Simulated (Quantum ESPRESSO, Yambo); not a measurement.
An input for Yambo 5.3.0 (ZrS2 (P-3m1)):

```
optics
bss
bse
em1s
dipoles
rim_cut
RandQpts= 1000000
RandGvec= 1 RL
Chimod= "HARTREE"
BSKmod= "HARTREE"
BSEmod= "resonant"
BSSmod= "h"
BSENGexx= 30 Ry
BSENGBlk= 6 Ry
% BSEQptR
 1 | 1 |
%
% BSEBands
 7 | 17 |
%
% BEnRange
 0 | 8 | eV
%
% BDmRange
 0.1 | 0.1 | eV
%
BEnSteps= 161
% BLongDir
 1 | 0 | 0 |
%
% BndsRnXs
 1 | 46 |
%
NGsBlkXs= 6 Ry
% LongDrXs
 1 | 1 | 1 |
%
% KfnQP_E
 1.225 | 1.0 | 1.0 |
%
BSHayTrs= -0.02
```

```sh
OMP_NUM_THREADS=1 mpirun -n 4 yambo -F bse10.in -J bse10,bse3_W -C bse10 > bse10.log
```

The stored states that it reads are on a 6×6×4 mesh. The structure is trigonal, space group P-3m1 (No. 164). Conventional cell: a = 3.691 Å, b = 3.691 Å, c = 6.041 Å, α = 90.00°, β = 90.00°, γ = 120.00°. Nearest to Zr lie 6 S at 2.57 Å. Nearest to S lie 3 Zr at 2.57 Å. Farther neighbours and most contacts between anions are not listed.

**Question.** Estimate wall time and host memory on 4 MPI ranks of Arm Neoverse V1, shared host.

It took 19 s; on shared hardware allow 9.7 s to 39 s. Peak host memory was 1.4 GiB.

The kernel grows as the square of the matrix size, and full diagonalisation as its cube.

[Paths, hosts, dates, memory and timing lines, banners, echoed tables and standing remarks are left out of the program output.]

[Logs are printed without paths, hosts, clocks, repeated set-up lines and the standing remarks that a program may print on its own settings, such as how far it seeks lower states.]

[Runs of the session that timed out or met a known fault of the program may be left out.]

[Hosts, paths, dates, database ids (printed as entryN), source tags and the programs' standing remarks are cut or masked in the printed files.]

[This study's Quantum ESPRESSO runs used version 7.5.]
